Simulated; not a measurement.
**F_i (4-fold void) (0) in a 64-atom cell of KAsF6 (R-3)**

How does the lattice of KAsF6 (R-3) respond to F_i (4-fold void) at charge 0, and which states lie at the filling edge? The model is a cell of 64 host atoms with 1 F put in.

Method: plane-wave PAW DFT, PBEsol; relaxation and single points of a defect supercell.

Report form: the programs' logs are mostly left out.

## Step 1: The structure

The cell holds 65 atoms: 8 K, 8 As and 49 F. Cell: a = 9.871 Å, b = 9.871 Å, c = 9.871 Å, α = 98.2°, β = 98.2°, γ = 98.2°. It derives from KAsF6 (space group R-3). Nearest the centre at fractional (0.204, 0.314, 0.428): F65 at 0.00 Å, K1 at 1.92 Å, F4 at 1.93 Å, F14 at 1.94 Å, F5 at 1.95 Å, F11 at 2.39 Å, F23 at 2.63 Å, As26 at 3.00 Å.

Screening for the image-charge correction: ε∞ = (1.98, 1.98, 2.03), ε0 = (8.00, 8.00, 5.61), from a response run on this crystal (DFPT, PBEsol) at that run's own cell.

The cell's shortest repeat is 9.9 Å.

Spin is on, and the cell's moment is fixed at 1 μB.

## Step 2: Relaxing the atoms, PBEsol

Each atom starts 0.05 Å or so off its site in a random direction. Forces are taken at one point at (¼, ¼, ¼). The electron count is odd, so at least one spin is unpaired; this run locks the moment at 1 μB.

File q0_M1.relax/input.yaml:

```yaml
crystal:
  lattice:
    - [7.45954646, 4.30677116, 4.82164647]
    - [-7.45954646, 4.30677116, 4.82164647]
    - [0.0, -8.61354232, 4.82164647]
  atoms:
    - { symbol: K, position: [0.25, 0.25, 0.25] }
    - { symbol: As, position: [0.0, 0.0, 0.0] }
    - { symbol: F, position: [0.13879414, 0.46220658, 0.11197573] }
    - { symbol: F, position: [0.11197573, 0.13879414, 0.46220658] }
    - { symbol: F, position: [0.03779342, 0.38802427, 0.36120586] }
    - { symbol: F, position: [0.38802427, 0.36120586, 0.03779342] }
    - { symbol: F, position: [0.36120586, 0.03779342, 0.38802427] }
    - { symbol: F, position: [0.46220658, 0.11197573, 0.13879414] }
    - { symbol: K, position: [0.25, 0.25, 0.75] }
    - { symbol: As, position: [0.0, 0.0, 0.5] }
    - { symbol: F, position: [0.13879414, 0.46220658, 0.61197573] }
    - { symbol: F, position: [0.11197573, 0.13879414, 0.96220658] }
    - { symbol: F, position: [0.03779342, 0.38802427, 0.86120586] }
    - { symbol: F, position: [0.38802427, 0.36120586, 0.53779342] }
    - { symbol: F, position: [0.36120586, 0.03779342, 0.88802427] }
    - { symbol: F, position: [0.46220658, 0.11197573, 0.63879414] }
    - { symbol: K, position: [0.25, 0.75, 0.25] }
    - { symbol: As, position: [0.0, 0.5, 0.0] }
    - { symbol: F, position: [0.13879414, 0.96220658, 0.11197573] }
    - { symbol: F, position: [0.11197573, 0.63879414, 0.46220658] }
    - { symbol: F, position: [0.03779342, 0.88802427, 0.36120586] }
    - { symbol: F, position: [0.38802427, 0.86120586, 0.03779342] }
    - { symbol: F, position: [0.36120586, 0.53779342, 0.38802427] }
    - { symbol: F, position: [0.46220658, 0.61197573, 0.13879414] }
    - { symbol: K, position: [0.25, 0.75, 0.75] }
    - { symbol: As, position: [0.0, 0.5, 0.5] }
    - { symbol: F, position: [0.13879414, 0.96220658, 0.61197573] }
    - { symbol: F, position: [0.11197573, 0.63879414, 0.96220658] }
    - { symbol: F, position: [0.03779342, 0.88802427, 0.86120586] }
    - { symbol: F, position: [0.38802427, 0.86120586, 0.53779342] }
    - { symbol: F, position: [0.36120586, 0.53779342, 0.88802427] }
    - { symbol: F, position: [0.46220658, 0.61197573, 0.63879414] }
    - { symbol: K, position: [0.75, 0.25, 0.25] }
    - { symbol: As, position: [0.5, 0.0, 0.0] }
    - { symbol: F, position: [0.63879414, 0.46220658, 0.11197573] }
    - { symbol: F, position: [0.61197573, 0.13879414, 0.46220658] }
    - { symbol: F, position: [0.53779342, 0.38802427, 0.36120586] }
    - { symbol: F, position: [0.88802427, 0.36120586, 0.03779342] }
    - { symbol: F, position: [0.86120586, 0.03779342, 0.38802427] }
    - { symbol: F, position: [0.96220658, 0.11197573, 0.13879414] }
    - { symbol: K, position: [0.75, 0.25, 0.75] }
    - { symbol: As, position: [0.5, 0.0, 0.5] }
    - { symbol: F, position: [0.63879414, 0.46220658, 0.61197573] }
    - { symbol: F, position: [0.61197573, 0.13879414, 0.96220658] }
    - { symbol: F, position: [0.53779342, 0.38802427, 0.86120586] }
    - { symbol: F, position: [0.88802427, 0.36120586, 0.53779342] }
    - { symbol: F, position: [0.86120586, 0.03779342, 0.88802427] }
    - { symbol: F, position: [0.96220658, 0.11197573, 0.63879414] }
    - { symbol: K, position: [0.75, 0.75, 0.25] }
    - { symbol: As, position: [0.5, 0.5, 0.0] }
    - { symbol: F, position: [0.63879414, 0.96220658, 0.11197573] }
    - { symbol: F, position: [0.61197573, 0.63879414, 0.46220658] }
    - { symbol: F, position: [0.53779342, 0.88802427, 0.36120586] }
    - { symbol: F, position: [0.88802427, 0.86120586, 0.03779342] }
    - { symbol: F, position: [0.86120586, 0.53779342, 0.38802427] }
    - { symbol: F, position: [0.96220658, 0.61197573, 0.13879414] }
    - { symbol: K, position: [0.75, 0.75, 0.75] }
    - { symbol: As, position: [0.5, 0.5, 0.5] }
    - { symbol: F, position: [0.63879414, 0.96220658, 0.61197573] }
    - { symbol: F, position: [0.61197573, 0.63879414, 0.96220658] }
    - { symbol: F, position: [0.53779342, 0.88802427, 0.86120586] }
    - { symbol: F, position: [0.88802427, 0.86120586, 0.53779342] }
    - { symbol: F, position: [0.86120586, 0.53779342, 0.88802427] }
    - { symbol: F, position: [0.96220658, 0.61197573, 0.63879414] }
    - { symbol: F, position: [0.203606, 0.314095, 0.427693] }
  host:
    repeats: [2, 2, 2]
    atoms:
      - { symbol: K, position: [0.5, 0.5, 0.5] }
      - { symbol: As, position: [0.0, 0.0, 0.0] }
      # ... 6 more atoms of the perfect host
basis:
  ecutwfc: 420
  xc_grid: 2
hamiltonian:
  xc: pbesol
kpoints:
  mp_grid: { grid: [1, 1, 1], shift: [0.25, 0.25, 0.25] }
magnetization:
  spin_polarized: true
  initial_magnetization: 1
  spin_locking: { lock_magnetization: hard }
scf:
  occupations: { method: fixed }
  max_iter: 60
output:
  forces: true
  charged_corrections:
    epsilon: [1.98, 1.98, 2.03]
    static_epsilon: [8.0, 8.0, 5.61]
    defect_position: [0.203606, 0.314095, 0.427693]
relax:
  f_tol: 0.02
  max_steps: 80
  random_displacement: { amplitude: 0.05, seed: 4307 }
checkpoint:
  write: "../q0_M1.relax.run"
  compress: false
  write_wavefunctions: true
  write_every: 100000
```

Launch:

```bash
dft run input.yaml --threads 4 --pin off --max-ram 7536MiB --backend cpu --events-out ev --progress --plain --runs-dir out
```

Elapsed: 17 min, on 4 threads of Arm Neoverse V1, shared host; peak memory 3.4 GiB.

The steps of the relaxation (22 of 32):

| step | energy less that of the first step (eV) | largest force component (eV/Å) |
| --- | --- | --- |
| 1 | 0.0000 | 3.5443 |
| 2 | -1.7950 | 2.2776 |
| 4 | -2.6630 | 0.2216 |
| 5 | -2.7136 | 0.1076 |
| 7 | -2.7359 | 0.0719 |
| 8 | -2.7424 | 0.0629 |
| 10 | -2.7521 | 0.0792 |
| 11 | -2.7558 | 0.1089 |
| 13 | -2.7610 | 0.1133 |
| 14 | -2.7627 | 0.0744 |
| 16 | -2.7808 | 0.3246 |
| 17 | -2.8082 | 0.4910 |
| 19 | -2.9129 | 0.0509 |
| 20 | -2.9129 | 0.0511 |
| 22 | -2.9199 | 0.0246 |
| 23 | -2.9228 | 0.0292 |
| 25 | -2.9284 | 0.0510 |
| 26 | -2.9328 | 0.0086 |
| 28 | -2.9261 | 0.2079 |
| 29 | -2.9374 | 0.0396 |
| 31 | -2.9392 | 0.0324 |
| 32 | -2.9396 | 0.0171 |

Relaxation steps 21, 28 were tried and not accepted.

The atoms that moved most (Å, from the sites as typed, ahead of the random displacement, the mean shift of all atoms taken out):

| atom | dx | dy | dz | length |
| --- | --- | --- | --- | --- |
| F65 | 0.813 | -0.688 | 0.263 | 1.097 |
| F4 | -0.177 | 0.240 | -0.589 | 0.661 |
| F14 | 0.153 | -0.221 | 0.586 | 0.644 |
| F43 | -0.001 | 0.243 | 0.296 | 0.383 |
| F39 | -0.025 | -0.219 | -0.301 | 0.373 |
| F27 | -0.099 | 0.306 | -0.037 | 0.324 |
| F32 | 0.008 | 0.168 | 0.273 | 0.321 |
| F21 | -0.033 | -0.146 | -0.279 | 0.317 |

The largest force component ends at 0.0171 eV/Å, within the tolerance of 0.02 eV/Å. The energy fell by 2.94 eV, counted from the randomly displaced start.

Neighbours of F65 at the end:

```
atom  distance (Å)
 F14         2.068
  F4         2.073
  K9         2.594
  K1         2.594
  F7         2.759
 F11         2.762
 F16         2.969
  F5         2.976
 F23         3.034
```

## Step 3: Levels and charges at this geometry

The relaxed structure is kept and the sampling changed to a 2×2×2 shifted mesh. This run also reports how far each state near the gap is spread, and the spin density at the nuclei.

The sampling is now a 2×2×2 shifted mesh.

File q0_M1.point/input.yaml:

```yaml
crystal:
  checkpoint: "../q0_M1.relax.run"
  host: checkpoint
basis:
  ecutwfc: 420
  xc_grid: 2
hamiltonian:
  xc: pbesol
kpoints:
  mp_grid: { grid: [2, 2, 2], shift: [0.5, 0.5, 0.5] }
magnetization:
  spin_polarized: true
  initial_magnetization: 1
  spin_locking: { lock_magnetization: hard }
scf:
  occupations: { method: fermi_dirac, width: 0.01 }
  max_iter: 60
output:
  forces: true
  eigenvalues: true
  charged_corrections:
    epsilon: [1.98, 1.98, 2.03]
    static_epsilon: [8.0, 8.0, 5.61]
    defect_position: [0.203606, 0.314095, 0.427693]
  eigenstates: { localisation: true }
  populations: true
  efg: {}
checkpoint:
  read: "../q0_M1.relax.run"
  write: "../q0_M1.point.run"
  compress: false
  write_wavefunctions: false
  write_every: 100000
```

It took 3.1 min on 4 threads; peak memory 5.7 GiB; 12 min of CPU time.

Under PBEsol at a 2×2×2 shifted mesh the largest force component on this structure is 0.02 eV/Å.

From eigenstates.tsv, first k-point; energies on the run's zero. The participation number counts the atoms that a state is spread over, of 65; bands count from 0.

| spin | band | energy (eV) | occupation | participation | largest share on | share |
| --- | --- | --- | --- | --- | --- | --- |
| down | 261 | 0.418 | 1.00 | 18.4 | F11 | 0.08 |
| down | 262 | 0.433 | 1.00 | 31.9 | F38 | 0.05 |
| down | 263 | 0.493 | 1.00 | 18.7 | F30 | 0.08 |
| down | 264 | 0.557 | 1.00 | 23.0 | F64 | 0.07 |
| down | 265 | 0.611 | 1.00 | 2.5 | F65 | 0.62 |
| down | 266 | 1.040 | 1.00 | 1.6 | F65 | 0.80 |
| down | 267 | 2.421 | 0.00 | 2.1 | F65 | 0.67 |
| down | 268 | 6.282 | 0.00 | 48.1 | As50 | 0.05 |
| down | 269 | 6.529 | 0.00 | 24.6 | As2 | 0.09 |
| down | 270 | 6.564 | 0.00 | 40.2 | As10 | 0.07 |
| down | 271 | 6.609 | 0.00 | 18.6 | As34 | 0.12 |
| up | 262 | 0.416 | 1.00 | 15.9 | F55 | 0.09 |
| up | 263 | 0.430 | 1.00 | 32.2 | F38 | 0.05 |
| up | 264 | 0.486 | 1.00 | 16.2 | F65 | 0.13 |
| up | 265 | 0.552 | 1.00 | 21.9 | F7 | 0.08 |
| up | 266 | 0.585 | 1.00 | 6.5 | F65 | 0.34 |
| up | 267 | 0.718 | 1.00 | 4.7 | F65 | 0.32 |
| up | 268 | 6.272 | 0.00 | 48.2 | As50 | 0.05 |
| up | 269 | 6.515 | 0.00 | 24.6 | As58 | 0.09 |
| up | 270 | 6.551 | 0.00 | 39.1 | As10 | 0.07 |
| up | 271 | 6.608 | 0.00 | 18.7 | As34 | 0.12 |
| up | 272 | 6.656 | 0.00 | 23.6 | As2 | 0.09 |

Under PBEsol at the first k-point of a 2×2×2 shifted mesh, the highest filled state is spin down, spread over 2 of 65 atoms, and the lowest empty one, 1.38 eV above it, is spin down, spread over 2 of 65 atoms.

Valence electrons by atom (Löwdin), nearest atoms first, with the excess over far atoms of the same element, which can also hold differences between inequivalent host sites (the log counts sites from 0):

| atom | distance from the centre (Å) | electrons | excess |
| --- | --- | --- | --- |
| F65 | 1.10 | 7.232 | -0.222 |
| F5 | 1.99 | 7.450 | -0.004 |
| K1 | 2.04 | 8.180 | 0.004 |
| F4 | 2.14 | 7.364 | -0.089 |
| F23 | 2.42 | 7.442 | -0.012 |
| F11 | 2.47 | 7.450 | -0.004 |
| F14 | 2.53 | 7.363 | -0.090 |
| As26 | 3.05 | 12.772 | 0.001 |

The largest moments in the atoms' spheres: F65 0.68, F14 0.13, F4 0.13, F43 0.01, F39 0.01, F32 0.00 μB.

Contact couplings A = (2/3) μ0 ge μB gN μN ρs / (2S h), for each element's most abundant magnetic isotope:

| atom | isotope | distance from the centre (Å) | contact spin density (e/Å³) | A (MHz) |
| --- | --- | --- | --- | --- |
| F14 | 19F | 2.53 | 0.547 | 340.7 |
| F4 | 19F | 2.14 | 0.539 | 336.3 |
| F65 | 19F | 1.10 | 0.164 | 102.2 |
| F43 | 19F | 4.68 | 0.0108 | 6.7 |
| F39 | 19F | 4.34 | 0.0107 | 6.6 |
| As58 | 75As | 3.30 | -0.0548 | -6.2 |
| As10 | 75As | 3.75 | -0.0531 | -6.0 |
| F7 | 19F | 3.40 | -0.00669 | -4.2 |
| F11 | 19F | 2.47 | -0.00667 | -4.2 |
| F23 | 19F | 2.42 | -0.00645 | -4.0 |

## Step 4: A variation

The same structure is run with another model, to see what that does to the forces and levels; the change is named below.

File q0_M1.try0/input.yaml:

```yaml
crystal:
  lattice:
    - [7.45954646, 4.30677116, 4.82164647]
    - [-7.45954646, 4.30677116, 4.82164647]
    - [0.0, -8.61354232, 4.82164647]
  atoms:
    - { symbol: K, position: [0.25578523, 0.25495059, 0.23830093] }
    - { symbol: As, position: [0.00058493, 0.0031058, -0.00403432] }
[... 1 atom line left out ...]
    - { symbol: F, position: [0.06857763, 0.11870859, 0.40323963] }
    - { symbol: F, position: [0.03869687, 0.3970185, 0.36272026] }
[... 1 atom line left out ...]
    - { symbol: F, position: [0.35940123, 0.02902862, 0.38232562] }
[... 1 atom line left out ...]
    - { symbol: K, position: [0.24273689, 0.24580987, 0.76052292] }
[... 1 atom line left out ...]
    - { symbol: F, position: [0.13875426, 0.47221538, 0.61628294] }
[... 2 atom lines left out ...]
    - { symbol: F, position: [0.43010984, 0.38239145, 0.59572747] }
[... 8 atom lines left out ...]
    - { symbol: F, position: [0.35692245, 0.52332278, 0.41277677] }
[... 2 atom lines left out ...]
    - { symbol: As, position: [0.00075837, 0.50741655, 0.50203515] }
[... 10 atom lines left out ...]
    - { symbol: F, position: [0.53629798, 0.37985949, 0.38082621] }
[... 20 atom lines left out ...]
    - { symbol: As, position: [0.51348815, 0.5094014, 0.5118874] }
[... 6 atom lines left out ...]
    - { symbol: F, position: [0.24957501, 0.2506425, 0.49952789] }
  host:
    repeats: [2, 2, 2]
    atoms:
      - { symbol: K, position: [0.5, 0.5, 0.5] }
      - { symbol: As, position: [0.0, 0.0, 0.0] }
      # ... 6 more atoms of the perfect host
basis:
  ecutwfc: 420
  xc_grid: 2
hamiltonian:
  xc: pbesol
  dispersion: d3bjatm
kpoints:
  mp_grid: { grid: [1, 1, 1], shift: [0.25, 0.25, 0.25] }
magnetization:
  spin_polarized: true
  initial_magnetization: 1
  spin_locking: { lock_magnetization: hard }
scf:
  occupations: { method: fixed }
  max_iter: 60
output:
  forces: true
  eigenvalues: true
  charged_corrections:
    epsilon: [1.98, 1.98, 2.03]
    static_epsilon: [8.0, 8.0, 5.61]
    defect_position: [0.203606, 0.314095, 0.427693]
```

Run time: 69 s. Hardware: 4 threads; peak memory 3.1 GiB.

The change under test: hamiltonian.dispersion = "d3bjatm". Keys that steer the run, such as step limits, occupations and the start, can differ too, as the input shows.

The dispersion term adds to the total energy, which moves by -5.08 eV. The largest force component is 0.016 eV/Å, against 0.017 at the end of the first run.

## Step 5: Outcome

| Property | Result |
| --- | --- |
| charge | 0 |
| total moment | 1.00 μB, locked in the input |
| energy gained in the first finished relaxation of this state as set up | 2.94 eV, from the start as set up |
| largest displacement from the places given at the start | 1.10 Å |
| neighbours of F65 | F 2.07, F 2.07, K 2.59, K 2.59, F 2.76, F 2.76 Å |
| highest filled state at the first k-point | spin down, spread over 2 of 65 atoms |
| lowest empty state at the first k-point | 1.38 eV above it, spin down, spread over 2 of 65 atoms |
| largest moment in an atom's sphere | 0.68 μB on F65 |
| largest contact hyperfine coupling | 341 MHz (19F, F14) |

At charge 0 the cell relaxes by 2.94 eV from its start (a figure that depends in part on that start) in its first finished relaxation; after the last one (PBEsol) atoms stand up to 1.10 Å from the places given at the start; at the first k-point the highest filled state is spread over 2 of 65 atoms and the lowest empty one lies 1.38 eV above it. The energy fell by 2.940 eV from the randomly displaced start; against the sites as typed, F65 ends farthest off, by 1.10 Å, once the mean shift is taken out. F65 ends 1.10 Å from where it was put, so the defect's name tells the start alone. Limits: PBEsol makes the gap too small and tends to spread out bound carriers.

[Logs are printed without paths, hosts, clocks, repeated set-up lines and the standing remarks that a program may print on its own settings, such as how far it seeks lower states.]

[Hosts, paths, dates, database ids (printed as entryN), source tags and the programs' standing remarks are cut or masked in the printed files.]

[A defect's name tells the site on which it was built; relaxed atoms can leave that site.]

[For some hosts the program warned that the k-mesh of the response run may be too coarse for force constants and the static dielectric constant; such warnings are not shown here.]
